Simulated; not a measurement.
# Levels of theory for the phonons of InSe (R3m), part 2 of 2

Aim: how much do the phonons of InSe (R3m) hang on the functional and the potentials, and what does each cost?

DFT PBEsol, scalar-relativistic, plane waves, PAW; PAW set soft_1 (the session's first sound run).

So far. Step 3 (Tight relaxation): The largest force component left is 0.89 meV/Å and the pressure is -0.005 GPa, within the tolerances set. The cell now holds 29.33 Å³/atom.

The database entry behind the starting cell differs from later determinations by our own check (c about 1.5 % long), so it need not match the best structure at ambient conditions.

In doubt: the program warns that the response may not be converged on this k-mesh (steps 4, 6), which bears on the force constants and all frequencies.

### 4. Phonons at this level, level PBEsol, PAW; PAW set soft 1

Phonons at the base level, against which the other rungs are read.

input.yaml reads:

```yaml
crystal:
  lattice:
    - [2.0046434833, 1.1573814547, 8.4274074337]
    - [-2.0046434833, 1.1573814547, 8.4274074337]
    - [0.0, -2.3147629094, 8.4274074337]
  atoms:
    - { symbol: In, position: [0.0007530067, 0.0007530067, 0.0007530067] }
    - { symbol: In, position: [0.1105868179, 0.1105868179, 0.1105868179] }
    - { symbol: Se, position: [0.6169051857, 0.6169051857, 0.6169051857] }
    - { symbol: Se, position: [0.8277549896, 0.8277549896, 0.8277549896] }
kpoints:
  mp_grid: { grid: [9, 9, 9] }
hamiltonian:
  xc: pbesol
  pseudopotentials: { kind: paw, paw: { folder: soft_1 }, xc_functional: pbe }
scf:
  occupations: { method: fixed }
output:
  eigenvalues: true
phonons:
  method: dfpt
  dielectric: true
  rigid_motions: translations
  raman: true
```

The run is started by

```bash
$ dft run input.yaml --threads 4 --pin off --max-ram 16384MiB --backend cpu --events-out ev --progress --plain --runs-dir out
```

Numbers of over 12 decimals in the logs are rounded to 6 here.

The log of the run:

```text
[...]
Crystal: 4 atoms, lattice volume = 117.316 Å³
Basis set: ecut = 420 eV, 2309 PW (Γ), exchange–correlation on 120×120×120 points (8 copies of the dense FFT grid, shifted against one another)
Bands: 35, of which v1, the nominal top of the filled ones, is band 29 counted from 1 (28 counted from 0)
Symmetry: 6 space group operations
k-points: 205 of 729 (irreducible under 2 space group operations, time reversal used)
[...]
SCF iter   1: F=—  HF=-21904.056672 eV  |F-HF|=—  |Δ(HF+E_count)|=         —  Δρ=4.98e-2  dr2=1.55e1  ethr=3.10e-3  ⟨swp⟩=5.0  Hψ=25746  notcnv=0  defer=769
[...]
SCF iter  13: F=-21901.301091 eV  HF=-21901.301091 eV  |F-HF|=3.64e-12  |Δ(HF+E_count)|=  5.82e-11  Δρ=6.36e-8  dr2=7.39e-12  ethr=1.00e-12  ⟨swp⟩=12.9  Hψ=44182  notcnv=0
SCF 1 converged in 13 iterations: F = -21901.301091 eV  dr2 = 7.39e-12
[...]
NSCF: frozen V_eff on 19 k-points
DFPT response loops at Γ: preconditioner auto → Resta (q_TF=auto, 2.426 Å⁻¹)  ε∞=10.2 (no band partly filled); β = 1.00, the filter's whole step (`scf.mixing.beta` (0.50) is not read by the response loops at its default; to damp them type it under 1.00, their step now; it binds the ground state too); Broyden in place of MSR1
── the response to a field inside a basis, on 12×12×12 k-points: an SCF that follows is theirs, and a resumed run solves both again ──
Bands: 30, of which v1, the nominal top of the filled ones, is band 29 counted from 1 (28 counted from 0)
k-points: 182
[...]
Eigensolver: Dense (182 Hₖ)
SCF iter   1: F=—  HF=-21901.276917 eV  |F-HF|=—  |Δ(HF+E_count)|=         —  Δρ=1.19e-4  dr2=5.82e-6  ethr=1.00e-1
[...]
SCF iter   7: F=-21901.276923 eV  HF=-21901.276923 eV  |F-HF|=2.18e-11  |Δ(HF+E_count)|=  1.56e-10  Δρ=9.31e-8  dr2=1.48e-11  ethr=1.00e-12
SCF 1 converged in 7 iterations: F = -21901.276923 eV  dr2 = 1.48e-11
[...]
WARN: field response: ε∞ stands inside a basis, on 12×12×12 points; the force constants stand on the 9×9×9 k-mesh, whose period is 8.82 times the interband length at k = (0.4444, 0.4444, 0.4444), direct gap 0.601 eV, under 14: take them and everything formed from them as unconverged, and compare with a denser kpoints.mp_grid
SCF converged after 13 iterations
Free energy (F): -21901.301091 eV
[...]
Internal energy: -21901.301091 eV  (E = F + TS)
E sigma→0 (E₀):  -21901.301091 eV
Fermi energy:    6.852869 eV
[...]
--- Band table (eV; the first three rows and the last of 205) ---
  k-point 0: bands = [... 25 lower, 5.6765, 5.6765, 5.7601, 5.7601, 8.5904, 8.9637, 11.2639, 11.2639, ... 2 higher]
  k-point 1: bands = [... 25 lower, 5.3468, 5.5167, 5.6280, 5.8182, 8.8987, 9.5674, 10.6302, 11.3857, ... 2 higher]
  k-point 2: bands = [... 25 lower, 4.9823, 5.1768, 5.3037, 5.9384, 9.0439, 9.2096, 10.9453, 11.1622, ... 2 higher]
  k-point 204: bands = [... 25 lower, 5.0455, 5.4401, 5.7132, 6.8529, 8.1202, 9.5832, 10.6902, 11.3000, ... 2 higher]
--- Phonons (Γ-DFPT): 8 representative perturbations + reference, on 205 of 729 k-points (Σ response iterations 24) ---
  k mesh reduced under 2 symmetry operations, with k and −k counted as one. Each operation leaves every solved perturbation unchanged. A smaller set is not considered because the run solves the response to a homogeneous field
  ASR residual: 1.068e-4 → 0.000e0 eV/Å²; symmetrization residual: 2.008e-5 eV/Å²
  ASR residual per site (eV/Å²): 9.56e-5 1.07e-4 3.23e-5 9.23e-5
  Γ frequencies (cm⁻¹): 0.00 0.00 0.00 37.63 37.63 107.47 170.00 170.00 172.84 172.84 188.05 223.22
  ε∞ (high-frequency dielectric tensor):
        8.381240     0.000000     0.000000
       -0.000000     8.381240    -0.000000
        0.000000    -0.000000     9.171076
  ε⁰ (static dielectric tensor: ions relaxed, cell fixed):
       11.794815     0.000000     0.000000
        0.000000    11.794815    -0.000000
        0.000000    -0.000000     9.831049
  ε⁰ − ε∞ (ionic part):
        3.413575     0.000000     0.000000
        0.000000     3.413575    -0.000000
        0.000000    -0.000000     0.659972
  softest optical mode at Γ: 37.63 cm⁻¹; the repairs (sum rule, projections) moved no ω² at Γ by more than (1.07 cm⁻¹)²
  Born effective charges Z* (e; rows j = field, columns β = displacement):
    site 0:
         2.35924    0.00000   -0.00000
         0.00000    2.35924   -0.00000
        -0.00000   -0.00000    1.17094
    site 1:
         2.40473    0.00000   -0.00000
         0.00000    2.40473   -0.00000
        -0.00000   -0.00000    1.10962
    site 2:
        -2.38958    0.00000   -0.00000
         0.00000   -2.38958    0.00000
        -0.00000    0.00000   -1.17481
    site 3:
        -2.37439   -0.00000    0.00000
         0.00000   -2.37439    0.00000
         0.00000    0.00000   -1.10574
  Z* charge neutrality: 5.318e-3 e pre-enforcement
  solved inside a basis spanned on kpoints, on 12×12×12 k-points transformed towards the longest dipole: ε∞ is read to err by 4.3e-2, Z* by 2.0e-2 e (field_mesh: kpoints solves on kpoints); Z* is corrected for what the basis lacks
  Raman tensors (in the event stream and the table raman_tensors.tsv): an entry may err by 6.3e0 Å², one of the second-order susceptibility by 1.2e1 pm/V (basis, points and sum rule); their sum over the sites missed zero by 4.807e-4 Å² ahead of its enforcement
  optical modes at Γ without the LO–TO term, one row a degenerate level:
      ω (cm⁻¹)  modes    IR ((D/Å)²/amu)  static Raman (Å⁴/amu)  depolarisation
         37.63      2             0.0009                86.4361           0.750
        107.47      1             0.0003              2352.0963           0.163
        170.00      2             0.2790               290.3958           0.750
        172.84      2            10.9111                 7.4355           0.750
        188.05      1             1.2827                11.9730           0.482
        223.22      1             0.0003              1358.8942           0.597
  optical modes at Γ + LO–TO along q̂ = [1.0000, 0.0000, 0.0000]:
      ω (cm⁻¹)  modes    IR ((D/Å)²/amu)  static Raman (Å⁴/amu)  depolarisation
         37.63      1             0.0005                43.2180           0.750
         37.64      1             0.0002                43.6096           0.750
        107.47      1             0.0003              2352.0963           0.163
        170.00      1             0.1395               145.1979           0.750
        170.06      1             0.0008               150.2835           0.750
        172.84      1             5.4556                 3.7177           0.750
        188.05      1             1.2827                11.9730           0.482
        204.91      1             5.5945               112.1213           0.750
        223.22      1             0.0003              1358.8942           0.597
  optical modes at Γ + LO–TO along q̂ = [0.0000, 1.0000, 0.0000]:
      ω (cm⁻¹)  modes    IR ((D/Å)²/amu)  static Raman (Å⁴/amu)  depolarisation
         37.63      1             0.0005                43.2180           0.750
         37.64      1             0.0002                43.6096           0.750
        107.47      1             0.0003              2352.0963           0.163
        170.00      1             0.1395               145.1979           0.750
        170.06      1             0.0008               150.2835           0.750
        172.84      1             5.4556                 3.7177           0.750
        188.05      1             1.2827                11.9730           0.482
        204.91      1             5.5945               112.1213           0.750
        223.22      1             0.0003              1358.8942           0.597
  optical modes at Γ + LO–TO along q̂ = [0.0000, 0.0000, 1.0000]:
      ω (cm⁻¹)  modes    IR ((D/Å)²/amu)  static Raman (Å⁴/amu)  depolarisation
         37.63      2             0.0009                86.4361           0.750
        107.47      1             0.0002              2362.1532           0.163
        170.00      2             0.2790               290.3958           0.750
        172.84      2            10.9111                 7.4355           0.750
        194.70      1             1.2826                29.3791           0.001
        223.23      1             0.0004              1352.3457           0.599
```

Wall time 34 min (4 threads of Arm Neoverse V1, shared host); peak memory 4.3 GiB.

In the SCF lines HF is the Harris–Foulkes energy and dr2 the Hartree energy of the density residual, in eV; the loop may stop once dr2 is under the threshold and the program's other checks hold. Hψ counts applications of the Hamiltonian.

This step gave:

| Quantity | Value |
| --- | --- |
| sum-rule residual before enforcement | 1.07e-4 eV/Å² |
| miss of the charge sum rule | 0.005318 e |
| estimated error of the dielectric tensor | 0.04255 |
| estimated error of the Born charges | 0.01990 e |
| point group | 3m |
| highest optical mode at the zone centre (no LO-TO term) | 223.2 cm⁻¹ |
| lowest optical zone-centre mode | 37.63 cm⁻¹ |
| mean high-frequency dielectric constant | 8.644 |
| largest Born charge (third of the trace) | -1.985 e |
| mean static dielectric constant | 11.14 |
| top of the zone-centre spectrum with the field | 223.2 cm⁻¹ |

Without the LO-TO term. Patterns of degenerate modes are one choice out of their space. Modes at Γ, with each element's share of the kinetic energy:

```tsv
mode	frequency (cm⁻¹)	symmetry	In %	Se %
1	0.0	acoustic	59	41
2	0.0	acoustic	59	41
3	0.0	acoustic	59	41
4	37.6	E	62	38
5	37.6	E	62	38
6	107.5	A1	30	70
7	170.0	E	38	62
8	170.0	E	38	62
9	172.8	E	41	59
10	172.8	E	41	59
11	188.1	A1	41	59
12	223.2	A1	70	30
```

Displacements in mode 5 (37.6 cm⁻¹), the largest set to 1:
```
In1 -1.00  0.00  0.00
In2  1.00  0.00  0.00
Se3 -0.94  0.00  0.00
Se4  0.93  0.00  0.00
```

Displacements in mode 9 (172.8 cm⁻¹), the largest set to 1:
```
In1 -0.50  0.00  0.00
In2 -0.68  0.00  0.00
Se3  0.71  0.00  0.00
Se4  1.00  0.00  0.00
```

Optical modes at the zone centre, without and with the macroscopic field of the longitudinal modes; each column is sorted by frequency, so a row need not hold one and the same mode. Modes with and without the field, by row:

```tsv
rank among optical modes	no field (cm⁻¹)	q along (1, 0, 0) (cm⁻¹)	q along (0, 0, 1) (cm⁻¹)
1	37.6	37.6	37.6
2	37.6	37.6	37.6
3	107.5	107.5	107.5
4	170	170	170
5	170	170.1	170
6	172.8	172.8	172.8
7	172.8	188.1	172.8
8	188.1	204.9	194.7
9	223.2	223.2	223.2
```

High-frequency dielectric tensor:

```
8.38 0.00 0.00
0.00 8.38 0.00
0.00 0.00 9.17
```

Born charge (rows field, columns displacement) (e), principal values of the symmetric part by kind of site:

```tsv
atom	atoms with these values	low	middle	high	mean
In1	1	1.17	2.36	2.36	1.96
In2	1	1.11	2.40	2.40	1.97
Se3	1	-2.39	-2.39	-1.17	-1.98
Se4	1	-2.37	-2.37	-1.11	-1.95
```

In full for Se3:

```
-2.39  0.00  0.00
 0.00 -2.39  0.00
 0.00  0.00 -1.17
```

Transverse modes. Infrared lines, with heights relative to the strongest:

```tsv
position (cm⁻¹)	label	relative intensity
38	E	0.0
108	A1	0.0
170	E	2.6
173	E	100
188	A1	12
223	A1	0.0
```

Activity x (w_L - w)^4 (n + 1)/w, 532 nm, 300 K; the tensors are static ones, while 532 nm light lies above the computed direct gap, where resonance would change the heights; modes without the macroscopic field alone. Raman lines, with heights relative to the strongest:

```tsv
position (cm⁻¹)	label	relative intensity
38	E	26
108	A1	100
170	E	5.6
173	E	0.1
188	A1	0.2
223	A1	17
```

Acoustic zeros apart, the lowest mode solved is real, 37.6 cm⁻¹.

The log warns of the k mesh: “the force constants stand on the 9×9×9 k-mesh, whose period is 8.82 times the interband length at k = (0.4444, 0.4444, 0.4444), direct gap 0.601 eV, under 14: take them and everything formed from them as unconverged”.

### 5. Relaxation at the next level

LDA is the simplest rung. It overbinds, so a smaller cell is to be expected. The cell is relaxed at this level first, starting from the base cell; the level goes from PBEsol, PAW; PAW set soft_1 to LDA, PAW; PAW set soft_1.

This step: DFT LDA, scalar-relativistic, plane waves, PAW; PAW set soft_1.

input.yaml, the sections that differ from step 4:

```yaml
hamiltonian:
  xc: lda
  pseudopotentials: { kind: paw, paw: { folder: soft_1 }, xc_functional: pbe }
output:
  forces: true
  stress: true
  eigenvalues: true
relax:
  adjacent_minimum: "off"
  f_tol: 0.001
  max_steps: 60
  cell: { stress_tol: 0.01 }
# crystal, kpoints, scf: as in step 4
# phonons: removed
```

The log of the run:

```text
[...]
Crystal: 4 atoms, lattice volume = 117.316 Å³
Basis set: ecut = 420 eV, 2309 PW (Γ), FFT grids on a1−a3, a2−a3, a3
Bands: 35, of which v1, the nominal top of the filled ones, is band 29 counted from 1 (28 counted from 0)
Symmetry: 6 space group operations
[...]
k-points: 85 of 729 (time reversal used)
[...]
--- Relaxed structure (7 steps of the walk, 7 accepted, 1 SCFs on fresh bases) ---
[...]
cell:  # Å, volume = 111.1547 Å³
    - [1.986873, 1.147122, 8.128247]
    - [-1.986873, 1.147122, 8.128247]
    - [0, -2.294244, 8.128247]
  atoms:
    - { symbol: In, position: [-0.0005444, -0.0005444, -0.0005444] }
    - { symbol: In, position: [0.111914, 0.111914, 0.111914] }
    - { symbol: Se, position: [0.614151, 0.614151, 0.614151] }
    - { symbol: Se, position: [0.830479, 0.830479, 0.830479] }
[key lines of the parts left out:]
SCF converged after 7 iterations
Free energy (F): -21682.868505 eV
Fermi energy:    7.476233 eV
P = ⅓ Tr σ = -0.0018 GPa (-0.018 kbar)
```

Wall time 68 s (4 threads); peak memory 0.58 GiB.

Step by step:

```tsv
step	energy less that of the first step (eV)	largest force component (eV/Å)	pressure (GPa)	volume (Å³)
1	0.0000	0.1495	-1.67	117.32
2	-0.0174	0.1371	1.15	109.84
3	-0.0276	0.0334	-0.01	111.01
4	-0.0280	0.0373	-0.07	111.81
5	-0.0286	0.0066	0.02	111.14
6	-0.0286	0.0011	0.00	111.16
7	-0.0286	0.0000	0.00	111.15
8*	-0.0280	0.0001	0.00	111.15
```

Relaxation steps marked * repeat the geometry before them on a plane-wave basis chosen anew for their cell, so energy and pressure can jump there.

Forces are held to the 6 operations that the run works with; a distortion that breaks them can't arise in this run.

```tsv
conventional cell, symmetrised	before	after	change
a (Å)	4.009	3.974	-0.9 %
b (Å)	4.009	3.974	-0.9 %
c (Å)	25.282	24.385	-3.5 %
volume (Å³/atom)	29.33	27.79	-5.3 %
```

The atoms that moved most (Å, as changes of fractional coordinates times the final cell):

```tsv
atom	dx	dy	dz	length
Se3	0.000	0.000	-0.067	0.067
Se4	0.000	0.000	0.066	0.066
In2	0.000	0.000	0.032	0.032
In1	0.000	0.000	-0.032	0.032
```

Final coordinates:

```xyz
4
Lattice="1.9869 1.1471 8.1282 -1.9869 1.1471 8.1282 0.0000 -2.2942 8.1282" Properties=species:S:1:pos:R:3 pbc="T T T"
In    0.0000    0.0000   -0.0133
In    0.0000    0.0000    2.7290
Se    0.0000    0.0000   14.9759
Se    0.0000    0.0000   20.2510
```

Numbers from this step:

| Quantity | Value |
| --- | --- |
| pressure | -0.001752 GPa |
| gap on the k-mesh | 0.4624 eV |
| volume per atom | 27.79 Å³ |
| direct gap on mesh | 0.5481 eV |

The volume is 27.79 Å³/atom, -5.3 % against the base level.

### 6. Phonons at this level, level LDA, PAW; PAW set soft 1

Phonons at this level's own cell.

input.yaml, the sections that differ from step 5:

```yaml
crystal:
  lattice:
    - [1.9868731906, 1.1471217714, 8.1282474787]
    - [-1.9868731906, 1.1471217714, 8.1282474787]
    - [0.0, -2.2942435429, 8.1282474787]
  atoms:
    - { symbol: In, position: [-0.0005444004, -0.0005444004, -0.0005444004] }
    - { symbol: In, position: [0.1119137886, 0.1119137886, 0.1119137886] }
    - { symbol: Se, position: [0.6141513091, 0.6141513091, 0.6141513091] }
    - { symbol: Se, position: [0.8304793026, 0.8304793026, 0.8304793026] }
output:
  eigenvalues: true
phonons:
  method: dfpt
  dielectric: true
  rigid_motions: translations
# kpoints, hamiltonian, scf: as in step 5
# relax: removed
```

The log of the run:

```text
[...]
Crystal: 4 atoms, lattice volume = 111.155 Å³
Basis set: ecut = 420 eV, 2193 PW (Γ), exchange–correlation on 120×120×120 points (8 copies of the dense FFT grid, shifted against one another)
Bands: 35, of which v1, the nominal top of the filled ones, is band 29 counted from 1 (28 counted from 0)
Symmetry: 6 space group operations
k-points: 205 of 729 (irreducible under 2 space group operations, time reversal used)
[...]
optical modes at Γ + LO–TO along q̂ = [1.0000, 0.0000, 0.0000]:
      ω (cm⁻¹)  modes    IR ((D/Å)²/amu)
[...]
optical modes at Γ + LO–TO along q̂ = [0.0000, 1.0000, 0.0000]:
      ω (cm⁻¹)  modes    IR ((D/Å)²/amu)
[...]
optical modes at Γ + LO–TO along q̂ = [0.0000, 0.0000, 1.0000]:
      ω (cm⁻¹)  modes    IR ((D/Å)²/amu)
[...]
175.86      2             1.7701
        178.38      2             9.0768
        196.58      1             1.7219
        227.12      1             0.0035
[key lines of the parts left out:]
SCF converged after 11 iterations
Free energy (F): -21682.868507 eV
Fermi energy:    7.476232 eV
```

Run time: 9.9 min. Hardware: 4 threads; peak memory 3.3 GiB; 38 min of CPU time.

Numbers from this step:

```yaml
sum_rule_residual_before_enforcement: 1.10e-4 eV/Å²
miss_of_the_charge_sum_rule: 0.004681 e
estimated_error_of_the_dielectric_tensor: 0.07778
estimated_error_of_the_born_charges: 0.02972 e
highest_optical_mode_at_the_zone_centre_no_lo_to_term: 227.1 cm⁻¹
lowest_optical_zone_centre_mode: 40.05 cm⁻¹
mean_high_frequency_dielectric_constant: 10.35
largest_born_charge_third_of_the_trace: -2.038 e
mean_static_dielectric_constant: 12.86
top_of_the_zone_centre_spectrum_with_the_field: 227.1 cm⁻¹
```

The highest optical mode at the zone centre (no LO-TO term) is 227.1 cm⁻¹, +3.9 cm⁻¹ against the base run, at a volume -5.3 % from the base. Acoustic zeros apart, the lowest mode solved is real, 40.0 cm⁻¹.

The log warns of the k mesh: “the force constants stand on the 9×9×9 k-mesh, whose period is 5.12 times the interband length at k = (0.4444, 0.4444, 0.4444), direct gap 0.548 eV, under 14: take them and everything formed from them as unconverged”.

### 7. Outcome

| Item | Value |
| --- | --- |
| highest optical mode at the zone centre (no LO-TO term), PBEsol, PAW; PAW set soft_1 | 223 cm⁻¹ |
| highest optical mode at the zone centre (no LO-TO term), LDA, PAW; PAW set soft_1 | 227 cm⁻¹ |

What this shows: Across the rungs the highest optical mode at the zone centre (no LO-TO term) spans 223 cm⁻¹ (PBEsol, PAW; PAW set soft_1) to 227 cm⁻¹ (LDA, PAW; PAW set soft_1), a spread of 1.7 % of the base value, while the cell spans 27.79 (LDA, PAW; PAW set soft_1) to 29.33 Å³/atom (PBEsol, PAW; PAW set soft_1). The phonon runs cost from 38 min (LDA, PAW; PAW set soft_1) to 2.2 h (PBEsol, PAW; PAW set soft_1) of CPU time. The rungs differ in method, mesh or in what they compute (field response, Raman tensors), so these times are not like for like. The lowest optical mode at Γ spans 38 cm⁻¹ (PBEsol, PAW; PAW set soft_1) to 40 cm⁻¹ (LDA, PAW; PAW set soft_1). With the field response the log warns that the k mesh is coarse for the force constants too, so the frequencies may not be converged. The PAW files were made for PBE and serve the other functionals too. These are harmonic frequencies at zero temperature: anharmonic shifts, linewidths and thermal expansion are left out.

[Logs are printed without paths, hosts, clocks, repeated set-up lines and the standing remarks that a program may print on its own settings, such as how far it seeks lower states.]

[Hosts, paths, dates, database ids (printed as entryN), source tags and the programs' standing remarks are cut or masked in the printed files.]
